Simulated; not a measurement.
## Moving the knobs of a GW run on Ta3N5 (Cmcm)

Aim: change settings of a G0W0 run on Ta3N5 (Cmcm) and see what moves.

Program: an electronic-structure code. Level of theory: G0W0 on LDA, plane waves, PAW; PAW set soft_1. Results are calculated unless marked as measured.

## 1. Set-up

The structure is orthorhombic, space group Cmcm (No. 63). Conventional cell: a = 3.886 Å, b = 10.212 Å, c = 10.262 Å, α = 90.00°, β = 90.00°, γ = 90.00°. Nearest to Ta lie 6 N at 2.04 to 2.14 Å. Ta has 6 N at 1.96 to 2.24 Å nearest. Nearest to N lie 4 Ta at 2.06 to 2.22 Å. Nearest to N lie 3 Ta at 1.96 to 2.04 Å. Nearest to N lie 4 Ta at 2.03 to 2.24 Å. Farther neighbours and most contacts between anions are not listed.

Structure file:

```xyz
16
Lattice="1.9431 -5.1059 0.0000 1.9431 5.1059 0.0000 0.0000 0.0000 10.2624" Properties=species:S:1:pos:R:3 pbc="T T T"
Ta    1.9431   -3.0932    2.5656
Ta    1.9431    3.0932    7.6968
Ta    1.9431   -3.7319    5.7373
Ta    1.9431    3.7319    0.6061
Ta    1.9431    3.7319    4.5251
Ta    1.9431   -3.7319    9.6563
N     1.9431    2.6879    2.5656
N     1.9431   -2.6879    7.6968
N     1.9431   -4.6258    1.2263
N     1.9431    4.6258    6.3575
N     1.9431    4.6258    9.0361
N     1.9431   -4.6258    3.9049
N     1.9431   -1.9543    0.7572
N     1.9431    1.9543    5.8884
N     1.9431    1.9543    9.5052
N     1.9431   -1.9543    4.3740
```

The cell and positions come from the Crystallography Open Database and are kept as given unless a step says otherwise. Spin-orbit coupling is left out unless a step names it.

## 2. The base run: 4×4×2 mesh, 462 empty bands, screening to 100 eV, PAW set soft_1 files

Now the one-shot GW correction: screening in the RPA, then the self-energy of the levels asked for. This step takes PAW set soft_1 files.

The input, input.yaml:

```yaml
crystal:
  lattice:
    - [1.9431, -5.1059, 0.0]
    - [1.9431, 5.1059, 0.0]
    - [0.0, 0.0, 10.2624]
  atoms:
    - { symbol: Ta, position: [0.8029, 0.1971, 0.25] }
    - { symbol: Ta, position: [0.1971, 0.8029, 0.75] }
    - { symbol: Ta, position: [0.86545, 0.13455, 0.55906] }
    - { symbol: Ta, position: [0.13455, 0.86545, 0.05906] }
    - { symbol: Ta, position: [0.13455, 0.86545, 0.44094] }
    - { symbol: Ta, position: [0.86545, 0.13455, 0.94094] }
    - { symbol: "N", position: [0.23678, 0.76322, 0.25] }
    - { symbol: "N", position: [0.76322, 0.23678, 0.75] }
    - { symbol: "N", position: [0.95299, 0.04701, 0.11949] }
    - { symbol: "N", position: [0.04701, 0.95299, 0.61949] }
    - { symbol: "N", position: [0.04701, 0.95299, 0.88051] }
    - { symbol: "N", position: [0.95299, 0.04701, 0.38051] }
    - { symbol: "N", position: [0.69138, 0.30862, 0.07378] }
    - { symbol: "N", position: [0.30862, 0.69138, 0.57378] }
    - { symbol: "N", position: [0.30862, 0.69138, 0.92622] }
    - { symbol: "N", position: [0.69138, 0.30862, 0.42622] }
kpoints:
  mp_grid: { grid: [4, 4, 2] }
hamiltonian:
  xc: lda
  pseudopotentials: { kind: paw, paw: { folder: soft_1 }, xc_functional: pbe }
scf:
  occupations: { method: fixed }
gw:
  n_empty_bands: 462
  ecut_chi: 100
  qp_bands: [v4, c4]
  qp_kpoints: band_edges
  screening: { model: contour_deformation }
```

On the command line:

```bash
$ dft run input.yaml --threads 2 --pin off --max-ram 92160MiB --backend cuda --events-out ev --progress --plain --runs-dir out --devices 1 --max-vram 13GiB
```

Numbers of over 12 decimals in the logs are rounded to 6 here.

The log of the run:

```text
GPUs: using 1 of 1 available (devices: 1).
Engine: dft, x86_64-unknown-linux-gnu
Pseudopotentials: kind: paw
Pseudopotential: Ta, paw, valence charge 13, recommended cutoff 420 eV (normal), soft_1/Ta.paw
Pseudopotential: N, paw, valence charge 5, recommended cutoff 420 eV (normal), soft_1/N.paw
Functional definition: SPW92
  exchange = slater_x
  correlation = pw_c
device memory: the entry about to start is reckoned to put 3.2 GiB on a device that reports 52.3 GiB free (of which the cap on the GPU budget leaves the run 13.0 GiB)
GPU FFT provider: cuFFT
GPU libraries: cuBLAS 13.8.2, cuFFT 12.4.0, cuSOLVER 12.3.4
Crystal: 16 atoms, lattice volume = 203.632 Å³
Basis set: ecut = 420 eV, 3985 PW (Γ)
Bands: 80, of which v1, the nominal top of the filled ones, is band 64 counted from 1 (63 counted from 0)
Symmetry: 8 space group operations
Space group: Cmcm (ITA 63), of the structure as read, at distance tolerance 5.9e-5 Å
k-points: 14 of 32
Non-local potential: Ta, projectors of the file, l = 0: 3, l = 1: 2, l = 2: 2, l = 3: 1
Non-local potential: N, projectors of the file, l = 0: 2, l = 1: 2, l = 2: 1
PAW form: soft (Blöchl's): semilocal exchange-correlation on the pseudo side does not see the compensation charge
PAW frozen core: Ta, regenerated for the run's functional, and the local potential with it (the file was generated under x = pbe(κ = 0.804, μ = 0.219515), c = pbe(β = 0.066725))
PAW frozen core: N, regenerated for the run's functional, and the local potential with it (the file was generated under x = pbe(κ = 0.804, μ = 0.219515), c = pbe(β = 0.066725))
PAW one-centre angular grid: Ta, 590 points (default); XC on 64 Gauss nodes
PAW one-centre angular grid: N, 110 points (default); XC on 64 Gauss nodes
Initial density: superposition of atomic densities (chi_scale 0.1, normalization cell, long waves kept (reshape's long-wave potential 0.01 eV rms))
Initial wavefunctions: pseudopotential atomic-orbital guess
GPU buffer pool allocated for 115200 grid points (all kernels)
GPU transforms: local potential and band sums: pruned to the plane-wave sphere, on 40×40×72
Functional: x = slater, c = lda
SCF iter   1: F=—  HF=-61864.970500 eV  |F-HF|=—  |Δ(HF+E_count)|=         —  Δρ=1.10e-1  dr2=2.80e1  ethr=3.10e-3  ⟨swp⟩=4.5  Hψ=3833  notcnv=0  defer=190
preconditioner: auto → Resta (q_TF=auto, 2.525 Å⁻¹)  ε∞=6.3  [insulator: Δε(μ)=2.655 eV  Ē_g=10.129 eV  n_scr=56 (ndim 8)  ℏωp=23.3 eV  f_vac=0.013  ε∞_Penn≈6.3]
SCF iter   2: F=—  HF=-61858.267622 eV  |F-HF|=—  |Δ(HF+E_count)|=    6.70e0  Δρ=4.41e-2  dr2=2.58e0  ethr=3.10e-3  ⟨swp⟩=2.8  Hψ=2006  notcnv=0  defer=183
SCF iter   3: F=—  HF=-61857.720284 eV  |F-HF|=—  |Δ(HF+E_count)|=   5.47e-1  Δρ=2.26e-2  dr2=9.08e-1  ethr=2.01e-3  ⟨swp⟩=2.0  Hψ=1340  notcnv=0  defer=195
[...]
E_local      = -7373.115048  (includes V_loc(G=0)·N_el)
  E_nonlocal   = 335.132949
  E_hartree    = 2690.418017
  E_xc         = -2490.039322
  E_vxc        = -2141.640112  (∫ρ·V_xc dr)
  E_paw        = -49534.980711  (= ΣΔE_a)
  E_vpaw       = -857.478623  (= ΣTr[D̂ρ^β])
  E_aug_tail   = 0.009281  (compensation charges beyond the density's cutoff)
  E_ewald      = -9103.438537
  E_core_change = 2.354423  (= ΣΔE_core)
  E_smearing   = -0.000000  (= −TS)
  E_closure    = -0.000000  (closes the sum)
  Σ components = -61857.427208   (vs F -61857.427208, Δ=0.00e0)
--- Band table (eV; the first three rows and the last of 14) ---
  k-point 0: bands = [... 60 lower, 10.7078, 11.0238, 11.2545, 11.5047, 12.9008, 13.2184, 13.6041, 13.9085, ... 12 higher]
  k-point 1: bands = [... 60 lower, 10.8162, 10.8162, 10.9880, 10.9880, 13.0907, 13.0907, 13.9806, 13.9806, ... 12 higher]
  k-point 2: bands = [... 60 lower, 10.6254, 10.7514, 10.9152, 11.4205, 13.4283, 14.0203, 14.1446, 14.3602, ... 12 higher]
  k-point 13: bands = [... 60 lower, 10.3415, 10.3415, 10.9425, 10.9425, 13.0375, 13.0375, 14.1739, 14.1739, ... 12 higher]
--- G₀W₀: contour deformation, 7 samples at zero and on the imaginary axis and 1 off it, 32 q-points, 462 empty bands' worth ---
  eigenvalues of the whole cell's RPA ε∞ on this k-mesh (on a slab, of 1 + 4πα/V) = 10.9162, 10.9216, 14.1183; static W/v taken at q = 0 is 0.081359
  gw.qp_kpoints: band_edges: 13 of 14 stored k-points solved, in 1 pass; an edge of the gap read off the rows below is read off those points alone
    valence top: of the k-points left out ik 7 came nearest to being solved in a further pass, in band 64 (counted from 1, as in the quasiparticle table): it holds the edge there only if its correction is more favourable than any solved in that band by at least 0.859 eV; those differ by 0.091 eV
    conduction bottom: of the k-points left out ik 7 came nearest to being solved in a further pass, in band 66 (counted from 1, as in the quasiparticle table): it holds the edge there only if its correction is more favourable than any solved in that band by at least 1.112 eV; those differ by 0.068 eV
    ik  band        ε_KS         Σx   Σc(E_QP)       V_xc       Z   E_QP_lin       E_QP  E_QP is
     0    61     10.7078   -21.2017     2.9526   -18.3672  0.7440    10.8257    10.8260  root
     0    62     11.0238   -21.5509     2.9956   -18.7081  0.7440    11.1763    11.1767  root
     0    63     11.2545   -22.4630     3.0744   -19.5998  0.7511    11.4651    11.4658  root
     0    64     11.5047   -21.3368     2.5757   -18.9846  0.7504    11.7274    11.7282  root
     0    65     12.9008   -13.2976    -4.6296   -18.7893  0.7755    13.7788    13.7629  root
     0    66     13.2184   -13.7802    -4.4944   -19.1456  0.7715    14.1063    14.0894  root
     0    67     13.6041   -13.5220    -4.5719   -18.9585  0.7716    14.4859    14.4688  root
     0    68     13.9085   -13.1560    -5.1597   -19.2155  0.7633    14.8301    14.8083  root
[...]
13    65     13.0375   -13.5669    -4.4617   -18.8760  0.7723    13.9004    13.8848  root
    13    66     13.0375   -13.5669    -4.4617   -18.8760  0.7723    13.9004    13.8848  root
    13    67     14.1739   -13.2006    -4.4919   -18.5400  0.7671    15.0385    15.0213  root
    13    68     14.1739   -13.2006    -4.4919   -18.5400  0.7671    15.0385    15.0213  root
[key lines of the parts left out:]
SCF converged after 11 iterations
Free energy (F): -61857.427208 eV
Fermi energy:    11.504656 eV
```

Elapsed: 37 s, on 1 × NVIDIA H100 80GB HBM3 (shared by 6 runs) with 2 threads of AMD EPYC 7R13 (Zen 3), shared host; peak memory 2.1 GiB; 43 s of CPU time.

The column dr2 measures how far the density is from self-consistency, as an energy; F and HF (Harris–Foulkes) agree once it is small.

Numbers from this step:

```yaml
bands_summed: 526
rpa_eps_infinity_on_this_mesh_eigenvalues: 10.92, 10.92, 14.12
plane_waves_in_the_screening_matrix: 475
q_points_in_the_mesh: 32
g0w0_gap_on_the_mesh: 1.773 eV
k_of_the_valence_top: 0, 0, 0
k_of_the_conduction_bottom: -0.5, -0.5, 0
starting_gap_on_the_mesh: 1.155 eV
z_at_the_valence_top: 0.7504
z_at_the_conduction_bottom: 0.7788
least_direct_g0w0_gap_on_the_computed_points: 2.002 eV
```

The gap on the mesh goes from 1.16 eV to 1.77 eV, a correction of +0.62 eV. Between the two edge states, bare exchange in place of the xc potential would open the gap by 7.80 eV, and correlation takes back 7.18 eV.

## 3. Variant: potentials

Other atomic data (norm-conserving) test the pseudisation: the cutoff goes from 420 to 1142.88 eV, with the same valence electrons.

This step: G0W0 on LDA, plane waves, norm-conserving pseudopotentials.

input.yaml, as its differences from that of step 2:

```diff
@@ -26,3 +26,3 @@
   xc: lda
-  pseudopotentials: { kind: paw, paw: { folder: soft_1 }, xc_functional: pbe }
+  pseudopotentials: { kind: nc }
 scf:
```

The log of the run:

```text
GPUs: using 1 of 1 available (devices: 1).
[...]
GPU FFT provider: cuFFT
GPU libraries: cuBLAS 13.8.2, cuFFT 12.4.0, cuSOLVER 12.3.4
Crystal: 16 atoms, lattice volume = 203.632 Å³
Basis set: ecut = 1142.878222 eV, 17883 PW (Γ)
Bands: 80, of which v1, the nominal top of the filled ones, is band 64 counted from 1 (63 counted from 0)
[... 1 set-up line as in the run before ...]
[...]
k-points: 14 of 32
[...]
GPU buffer pool allocated for 491520 grid points (all kernels)
[...]
SCF iter   1: F=—  HF=-13487.273150 eV  |F-HF|=—  |Δ(HF+E_count)|=         —  Δρ=1.19e-1  dr2=3.24e1  ethr=3.10e-3  ⟨swp⟩=5.7  Hψ=4152  notcnv=0  defer=172
[...]
SCF iter  12: F=-13478.699668 eV  HF=-13478.699668 eV  |F-HF|=4.38e-9  |Δ(HF+E_count)|=   1.34e-9  Δρ=2.03e-6  dr2=1.06e-8  ethr=7.81e-11  ⟨swp⟩=3.1  Hψ=2600  notcnv=0
SCF 1 converged in 12 iterations: F = -13478.699668 eV  dr2 = 1.06e-8
[...]
0    61     10.6643   -21.1879     2.9685   -18.3442  0.7444    10.7888    10.7890  root
     0    62     10.9805   -21.5140     3.0150   -18.6623  0.7445    11.1433    11.1438  root
     0    63     11.2001   -22.4645     3.0996   -19.5831  0.7516    11.4176    11.4184  root
     0    64     11.4599   -21.2820     2.6000   -18.9184  0.7508    11.6955    11.6963  root
     0    65     12.8796   -13.2365    -4.7060   -18.7895  0.7754    13.7415    13.7266  root
     0    66     13.1933   -13.7107    -4.5660   -19.1348  0.7715    14.0672    14.0513  root
     0    67     13.5810   -13.4642    -4.6425   -18.9598  0.7715    14.4502    14.4341  root
     0    68     13.8849   -13.0984    -5.2335   -19.2154  0.7633    14.7890    14.7685  root
[...]
13    65     13.0135   -13.5024    -4.5336   -18.8701  0.7723    13.8621    13.8475  root
    13    66     13.0135   -13.5024    -4.5336   -18.8701  0.7723    13.8621    13.8475  root
    13    67     14.1458   -13.1282    -4.5385   -18.5114  0.7672    15.0072    14.9905  root
    13    68     14.1458   -13.1282    -4.5385   -18.5114  0.7672    15.0072    14.9905  root
[key lines of the parts left out:]
SCF converged after 12 iterations
Free energy (F): -13478.699668 eV
Fermi energy:    11.459868 eV
```

Elapsed: 2.1 min, on 1 × NVIDIA H100 80GB HBM3 (shared by 6 runs) with 2 threads; peak memory 4 GiB.

The G0W0 gap on the mesh is 1.769 eV.

Against the base:

| setting | base | variant |
| --- | --- | --- |
| files | PAW set soft_1 | norm-conserving |

| quantity | variant | base |
| --- | --- | --- |
| starting gap on the mesh | 1.181 | 1.155 |
| G0W0 gap on the mesh | 1.769 | 1.773 |
| least direct G0W0 gap on the computed points | 1.998 | 2.002 |
| Z at the valence top | 0.751 | 0.750 |
| Z at the conduction bottom | 0.779 | 0.779 |

## 4. Variant: potentials

This step: G0W0 on LDA, plane waves, PAW.

input.yaml, as its differences from that of step 3:

```diff
@@ -26,3 +26,3 @@
   xc: lda
-  pseudopotentials: { kind: nc }
+  pseudopotentials: { kind: paw, source: dft }
 scf:
```

The log of the run:

```text
GPUs: using 1 of 1 available (devices: 1).
[...]
GPU FFT provider: cuFFT
GPU libraries: cuBLAS 13.8.2, cuFFT 12.4.0, cuSOLVER 12.3.4
Crystal: 16 atoms, lattice volume = 203.632 Å³
Basis set: ecut = 870 eV, 11833 PW (Γ)
Bands: 128, of which v1, the nominal top of the filled ones, is band 106 counted from 1 (105 counted from 0)
[... 1 set-up line as in the run before ...]
[...]
k-points: 14 of 32
[...]
GPU buffer pool allocated for 291600 grid points (all kernels)
[...]
SCF iter   1: F=—  HF=-102947.744013 eV  |F-HF|=—  |Δ(HF+E_count)|=         —  Δρ=1.07e-1  dr2=2.25e1  ethr=3.10e-3  ⟨swp⟩=4.9  Hψ=5399  notcnv=0  defer=274
[...]
SCF iter  12: F=-102941.975756 eV  HF=-102941.975756 eV  |F-HF|=7.90e-9  |Δ(HF+E_count)|=   5.17e-8  Δρ=2.88e-6  dr2=2.03e-8  ethr=4.72e-11  ⟨swp⟩=11.9  Hψ=6957  notcnv=0
SCF 1 converged in 12 iterations: F = -102941.975756 eV  dr2 = 2.03e-8
[...]
0   103     12.9623   -21.2996     2.9626   -18.4551  0.7444    13.0801    13.0803  root
     0   104     13.2852   -21.7317     3.0069   -18.8732  0.7444    13.4331    13.4335  root
     0   105     13.5066   -22.5321     3.0858   -19.6604  0.7515    13.7200    13.7207  root
     0   106     13.7687   -21.5553     2.5872   -19.1848  0.7509    13.9848    13.9854  root
     0   107     15.1509   -13.3325    -4.6429   -18.8127  0.7747    16.0032    15.9882  root
     0   108     15.4691   -13.8185    -4.5074   -19.1739  0.7707    16.3332    16.3171  root
     0   109     15.8528   -13.5436    -4.5840   -18.9709  0.7709    16.7124    16.6961  root
     0   110     16.1583   -13.1711    -5.1794   -19.2277  0.7625    17.0562    17.0355  root
[...]
13   107     15.2866   -13.6023    -4.4730   -18.8993  0.7715    16.1254    16.1107  root
    13   108     15.2866   -13.6023    -4.4730   -18.8993  0.7715    16.1254    16.1107  root
    13   109     16.4264   -13.2721    -4.5000   -18.6008  0.7667    17.2716    17.2551  root
    13   110     16.4264   -13.2721    -4.5000   -18.6008  0.7667    17.2716    17.2551  root
[key lines of the parts left out:]
SCF converged after 12 iterations
Free energy (F): -102941.975756 eV
Fermi energy:    13.768717 eV
```

Elapsed: 2.6 min, on 1 × NVIDIA H100 80GB HBM3 (shared by 6 runs) with 2 threads; peak memory 3.5 GiB; 3.9 min of CPU time.

The G0W0 gap on the mesh is 1.738 eV.

Against the base:

| setting | base | variant |
| --- | --- | --- |
| files | PAW set soft_1 | hard PAW |

| quantity | variant | base |
| --- | --- | --- |
| starting gap on the mesh | 1.140 | 1.155 |
| G0W0 gap on the mesh | 1.738 | 1.773 |
| least direct G0W0 gap on the computed points | 1.968 | 2.002 |
| Z at the valence top | 0.751 | 0.750 |
| Z at the conduction bottom | 0.778 | 0.779 |

## 5. Variant: frequency model

A plasmon pole stands in for the full frequency dependence of the screening; this run shows what that costs in accuracy.

This step: G0W0 on LDA, plane waves, PAW; PAW set soft_1.

input.yaml, as its differences from that of step 4:

```diff
@@ -26,3 +26,3 @@
   xc: lda
-  pseudopotentials: { kind: paw, source: dft }
+  pseudopotentials: { kind: paw, paw: { folder: soft_1 }, xc_functional: pbe }
 scf:
@@ -34,2 +34,2 @@
   qp_kpoints: band_edges
-  screening: { model: contour_deformation }
+  screening: { model: godby_needs }
```

The log of the run:

```text
GPUs: using 1 of 1 available (devices: 1).
[...]
GPU FFT provider: cuFFT
GPU libraries: cuBLAS 13.8.2, cuFFT 12.4.0, cuSOLVER 12.3.4
Crystal: 16 atoms, lattice volume = 203.632 Å³
Basis set: ecut = 420 eV, 3985 PW (Γ)
Bands: 80, of which v1, the nominal top of the filled ones, is band 64 counted from 1 (63 counted from 0)
[... 1 set-up line as in the run before ...]
[...]
k-points: 14 of 32
[...]
GPU buffer pool allocated for 115200 grid points (all kernels)
[...]
SCF iter   1: F=—  HF=-61864.970500 eV  |F-HF|=—  |Δ(HF+E_count)|=         —  Δρ=1.10e-1  dr2=2.80e1  ethr=3.10e-3  ⟨swp⟩=4.5  Hψ=3833  notcnv=0  defer=190
[...]
SCF iter  11: F=-61857.427208 eV  HF=-61857.427208 eV  |F-HF|=3.93e-8  |Δ(HF+E_count)|=   1.76e-7  Δρ=5.87e-6  dr2=8.34e-8  ethr=7.81e-11  ⟨swp⟩=11.8  Hψ=4074  notcnv=0
SCF 1 converged in 11 iterations: F = -61857.427208 eV  dr2 = 8.34e-8
[...]
0    61     10.7078   -21.2017     2.9938   -18.3672  0.7820    10.8670    10.8671  root
     0    62     11.0238   -21.5509     3.0412   -18.7081  0.7806    11.2221    11.2224  root
     0    63     11.2545   -22.4630     3.1340   -19.5998  0.7835    11.5250    11.5254  root
     0    64     11.5047   -21.3368     2.6333   -18.9846  0.7827    11.7855    11.7858  root
     0    65     12.9008   -13.2976    -4.6111   -18.7893  0.8137    13.7849    13.7814  root
     0    66     13.2184   -13.7802    -4.4602   -19.1456  0.8106    14.1268    14.1235  root
     0    67     13.6041   -13.5220    -4.5323   -18.9585  0.8118    14.5120    14.5083  root
     0    68     13.9085   -13.1560    -5.1031   -19.2155  0.8112    14.8700    14.8649  root
[...]
13    65     13.0375   -13.5669    -4.4338   -18.8760  0.8109    13.9162    13.9127  root
    13    66     13.0375   -13.5669    -4.4338   -18.8760  0.8109    13.9162    13.9127  root
    13    67     14.1739   -13.2006    -4.4393   -18.5400  0.8059    15.0759    15.0740  root
    13    68     14.1739   -13.2006    -4.4393   -18.5400  0.8059    15.0759    15.0740  root
[key lines of the parts left out:]
SCF converged after 11 iterations
Free energy (F): -61857.427208 eV
Fermi energy:    11.504656 eV
```

Elapsed: 74 s, on 1 × NVIDIA H100 80GB HBM3 (shared by 6 runs) with 2 threads; peak memory 2.9 GiB; 2.1 min of CPU time.

The G0W0 gap on the mesh is 1.725 eV.

Against the base:

| setting | base | variant |
| --- | --- | --- |
| frequency model | contour deformation | plasmon pole |

| quantity | variant | base |
| --- | --- | --- |
| starting gap on the mesh | 1.155 | 1.155 |
| G0W0 gap on the mesh | 1.725 | 1.773 |
| least direct G0W0 gap on the computed points | 1.959 | 2.002 |
| Z at the valence top | 0.783 | 0.750 |
| Z at the conduction bottom | 0.815 | 0.779 |

## 6. Outcome

```yaml
base: 1.77 eV, 37 s
potentials: 1.77 eV, 2.1 min
potentials: 1.74 eV, 2.6 min
frequency_model: 1.72 eV, 74 s
```

Potentials: the gap moves by −0.004 eV and the time by a factor of 3.4 (the plane-wave cutoff goes from 420 to 1142.88 eV). Potentials: the gap moves by −0.03 eV and the time by a factor of 4.3 (the plane-wave cutoff goes from 420 to 870 eV). Frequency model: the gap moves by −0.05 eV and the time by a factor of 2.0. All runs here use a coarse mesh and modest cutoffs; they test settings and are not final values. The many-body steps are scalar-relativistic: spin-orbit coupling is not in them.

[Paths, hosts, dates, memory and timing lines, banners, echoed tables and standing remarks are left out of the program output.]

[Logs are printed without paths, hosts, clocks, repeated set-up lines and the standing remarks that a program may print on its own settings, such as how far it seeks lower states.]

[Runs of the session that timed out or met a known fault of the program may be left out.]

[Cells called generated may have been cut or substituted from an entry of the Crystallography Open Database or the Materials Project.]

[Hosts, paths, dates, database ids (printed as entryN), source tags and the programs' standing remarks are cut or masked in the printed files.]
